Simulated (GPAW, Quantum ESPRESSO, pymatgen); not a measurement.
# Which functional reproduces the cell of PbSe (Clausthalite)?, part 2 of 2

The experiment: a structure determination of PbSe (Clausthalite) (doi:10.1107/S0108270187091509, 1987; from the Crystallography Open Database) gives coordinates of symmetry Fm-3m and, in the standard setting, a = 6.1213 Å, at 298 K. Of 1 other database entry left by a screen for date, conditions and known doubts (one for each paper, copies merged, outliers from papers on other subjects dropped), 1 agrees within 0.3 % on the edges; its volume differs by +0.1 %. An edge of 6.124 Å at 300 K is reported in pmc:6486597. The calculations give a static lattice, without the thermal and zero-point expansion that the measured cell holds, so a cell somewhat smaller than measured can be the better one. How near does each level of theory come, and at what cost?

Plane-wave DFT relaxations.

So far, conv a (Å): step 2 (PBE, the base run (Quantum ESPRESSO, GBRV 1.5 ultrasoft)) 6.21; step 3 (PBEsol) 6.10; step 4 (vdW-DF-cx) 6.12.

## (6) rVV10

Level of this step: DFT, rVV10, plane waves, GBRV 1.5 ultrasoft potentials, scalar-relativistic, no spin, cell and ions relaxed at zero pressure, no thermal or zero-point expansion (Quantum ESPRESSO).

rVV10 joins a stiff exchange to a nonlocal correlation term; it runs on the PBE potentials.

Input file pw.in:

```
&control
  calculation = 'vc-relax'
  pseudo_dir = './'
  outdir = './tmp'
  disk_io = 'none'
  tstress = .true.
  tprnfor = .true.
  forc_conv_thr = 3.89e-04
  etot_conv_thr = 1.0e-4
  nstep = 60
/
&system
  ibrav = 0
  nat = 2
  ntyp = 2
  ecutwfc = 40
  ecutrho = 240
  occupations = 'smearing'
  smearing = 'fd'
  degauss = 0.00367
  input_dft = 'rvv10'
/
&electrons
  conv_thr = 1.0e-08
  mixing_beta = 0.4
  electron_maxstep = 120
/
&ions
/
&cell
  press_conv_thr = 0.15
/
ATOMIC_SPECIES
  Pb 207.200 pb_pbe_v1.uspp.F.UPF
  Se 78.971 se_pbe_v1.uspp.F.UPF
CELL_PARAMETERS angstrom
  0.00000000 3.06065000 3.06065000
  3.06065000 0.00000000 3.06065000
  3.06065000 3.06065000 0.00000000
ATOMIC_POSITIONS crystal
  Pb 0.00000000 0.00000000 0.00000000
  Se 0.50000000 0.50000000 0.50000000
K_POINTS automatic
  8 8 8 0 0 0
```

Run with:

```sh
$ OMP_NUM_THREADS=1 mpirun -n 4 pw.x -nk 4 -in pw.in > pw.x.log
```

The program printed:

```text
[banner, memory and clock lines left out]
Program PWSCF v.7.5 starts

          URL

     IMPORTANT: XC functional enforced from input :
     Exchange-correlation= RVV10
                           (   1   4  13   4  26   0   0)
     Any further DFT definition will be discarded
     Please, verify this is what you really want

     Message from routine setup:
     using ibrav=0 with symmetry is DISCOURAGED, use correct ibrav instead

     G-vector sticks info
[...]
Computing stress (Cartesian axis) and pressure

     negative rho (up, down):  1.515E-02 0.000E+00
          total   stress  (Ry/bohr**3)                   (kbar)     P=       -0.05
[...]
0.00000000  -0.00000036  -0.00000000            0.00       -0.05       -0.00
   0.00000000   0.00000000  -0.00000036            0.00        0.00       -0.05

     Message from routine punch:
     Nothing written, as per user request (disk_io='none')

     [... timings left out ...]
[key lines of the parts left out:]
!    total energy              =    -208.21813155 Ry
the Fermi energy is     7.5370 ev
convergence has been achieved in   9 iterations
```

It took 67 s on 4 MPI ranks of Arm Neoverse N1, shared host; peak memory 0.51 GiB.

Conventional cell: a = 6.2356 Å (+1.87 %); volume 30.307 Å³ an atom.

rVV10: volume error +5.7 %, against +4.5 % for PBE; the edges move by 0.37 % at most.

## (7) rev-vdW-DF2

rev-vdW-DF2 pairs the second vdW-DF kernel with a softer exchange; it runs on the PBE potentials.

Edit pw.in of step 6 so:

```diff
@@ -20,3 +20,3 @@
   degauss = 0.00367
-  input_dft = 'rvv10'
+  input_dft = 'vdw-df2-b86r'
 /
```

The program printed:

```text
[banner, memory and clock lines left out]
Program PWSCF v.7.5 starts

          URL

     IMPORTANT: XC functional enforced from input :
     Exchange-correlation= VDW-DF2-B86R
                           (   1   4  26   0   2   0   0)
     Any further DFT definition will be discarded
     Please, verify this is what you really want

     Message from routine setup:
     using ibrav=0 with symmetry is DISCOURAGED, use correct ibrav instead

[...]
-0.00000000  -0.00000000  -0.00000012           -0.00       -0.00       -0.02

     Message from routine punch:
     Nothing written, as per user request (disk_io='none')

     [... timings left out ...]
Note: The following floating-point exceptions are signalling: IEEE_UNDERFLOW_FLAG
Note: The following floating-point exceptions are signalling: IEEE_UNDERFLOW_FLAG
Note: The following floating-point exceptions are signalling: IEEE_UNDERFLOW_FLAG
Note: The following floating-point exceptions are signalling: IEEE_UNDERFLOW_FLAG
[key lines of the parts left out:]
!    total energy              =    -207.57994770 Ry
the Fermi energy is     7.8641 ev
convergence has been achieved in  10 iterations
```

The job ended after 90 s (4 MPI ranks; peak memory 0.52 GiB).

Conventional cell: a = 6.1679 Å (+0.76 %); volume 29.330 Å³ an atom.

rev-vdW-DF2: volume error +2.3 %, against +4.5 % for PBE; the edges move by 0.72 % at most.

## (8) PBE (GPAW)

Another program, GPAW, with other potentials tests how much of the PBE result belongs to the implementation.

An ASE script drives it: GPAW 26.7.0, plane waves to 700 eV, k-mesh 8×8×8, Fermi–Dirac 0.05 eV, symmetry fixed, BFGS on atoms and cell to 0.01 eV/Å.

Run with:

```sh
$ OMP_NUM_THREADS=1 mpirun -n 4 gpaw python run.py > run.log
```

The program printed:

```text
Step     Time          Energy          fmax
BFGS:    0 --:--:--       -8.399901        0.395593
BFGS:    1 --:--:--       -8.405933        0.314675
BFGS:    2 --:--:--       -8.416694        0.014222
BFGS:    3 --:--:--       -8.416721        0.000593
converged: True
cell: [ 4.3909  4.3909  4.3909 60.     60.     60.    ]
pressure (GPa): 0.003
```

Conventional cell: a = 6.2097 Å (+1.44 %); volume 29.931 Å³ an atom.

PBE (GPAW): volume error +4.4 %, against +4.5 % for PBE; the edges move by 0.05 % at most.

## (9) PBE-D3(BJ)

Semilocal functionals miss long-range dispersion, so an attractive term is added, which should shrink the cell.

Edit pw.in of step 7 so:

```diff
@@ -20,3 +20,5 @@
   degauss = 0.00367
-  input_dft = 'vdw-df2-b86r'
+  vdw_corr = 'dft-d3'
+  dftd3_version = 4
+  dftd3_threebody = .false.
 /
```

Run with:

```sh
$ OMP_NUM_THREADS=1 mpirun -n 4 pw.x -nk 4 -in pw.in > pw.x.log
```

The program printed:

```text
[banner, memory and clock lines left out]
Program PWSCF v.7.5 starts

          URL

     Message from routine setup:
     using ibrav=0 with symmetry is DISCOURAGED, use correct ibrav instead

     G-vector sticks info

     bravais-lattice index     =            0
     lattice parameter (alat)  =       8.1795  a.u.
     unit-cell volume          =     386.9614 (a.u.)^3
     number of atoms/cell      =            2
[...]
Computing stress (Cartesian axis) and pressure

     negative rho (up, down):  1.510E-02 0.000E+00
          total   stress  (Ry/bohr**3)                   (kbar)     P=       -0.06
[...]
-0.00000000  -0.00000040  -0.00000000           -0.00       -0.06       -0.00
  -0.00000000  -0.00000000  -0.00000040           -0.00       -0.00       -0.06

     Message from routine punch:
     Nothing written, as per user request (disk_io='none')

     [... timings left out ...]
[key lines of the parts left out:]
!    total energy              =    -207.89547658 Ry
the Fermi energy is     8.2852 ev
convergence has been achieved in   9 iterations
```

Wall time 32 s (4 MPI ranks); peak memory 0.35 GiB; 2.1 min of CPU time.

Conventional cell: a = 6.1287 Å (+0.12 %); volume 28.775 Å³ an atom.

PBE-D3(BJ): volume error +0.4 %, against +4.5 % for PBE; the edges move by 1.35 % at most.

## (10) All runs together

```csv
run,Δa (%),ΔV (%),wall time
PBE,+1.49,+4.5,43 s
PBEsol,-0.41,-1.2,36 s
vdW-DF-cx,-0.10,-0.3,78 s
rVV10,+1.87,+5.7,67 s
rev-vdW-DF2,+0.76,+2.3,90 s
PBE (GPAW),+1.44,+4.4,-
PBE-D3(BJ),+0.12,+0.4,32 s
```

Quantum ESPRESSO times are on 4 MPI ranks of Arm Neoverse N1, shared host.

## (11) Summary of results

```
measured volume                            : 28.671 Å³ an atom
range over the levels shown, base settings : -1.2 to +5.7 %
a, vdW-DF-cx                               : 6.1153 Å (measured 6.1213 Å)
```

In words: Among the levels shown here at base settings, second runs of a level in another program or with other potentials apart, nearest the measured volume is vdW-DF-cx (-0.3 %) and furthest rVV10 (+5.7 %). Thermal and zero-point motion add to the measured volume, from a few tenths of a percent in stiff or open networks to a few percent in soft salts, soft metals and crystals of the lightest elements, and a static lattice lacks it, so the fair target lies somewhat below the measured value, by an amount that wasn't calculated. The order among levels that lie close together is therefore not settled, and convergence was looked at for the base level at most. Dispersion changes the volume by -4.2 points in PBE-D3(BJ). PBE (GPAW) lands -0.2 points from the PBE run in Quantum ESPRESSO; its own cutoff and mesh weren't tested. No run shown here has spin-orbit coupling, which can matter for elements this heavy. Among the Quantum ESPRESSO levels shown, wall times run from 32 s (PBE-D3(BJ)) to 90 s (rev-vdW-DF2); they depend on the number of relaxation steps and on a shared host as well as on the functional. The series held 10 more runs that this account leaves out, of which 2 used unsound settings on purpose. Further levels at base settings are among them, so «nearest», «furthest» and the ranges hold for the levels shown alone.

[Logs are printed without paths, hosts, clocks, repeated set-up lines and the standing remarks that a program may print on its own settings, such as how far it seeks lower states.]

[Hosts, paths, dates, database ids (printed as entryN), source tags and the programs' standing remarks are cut or masked in the printed files.]

[Quantum ESPRESSO's closing line is left out.]
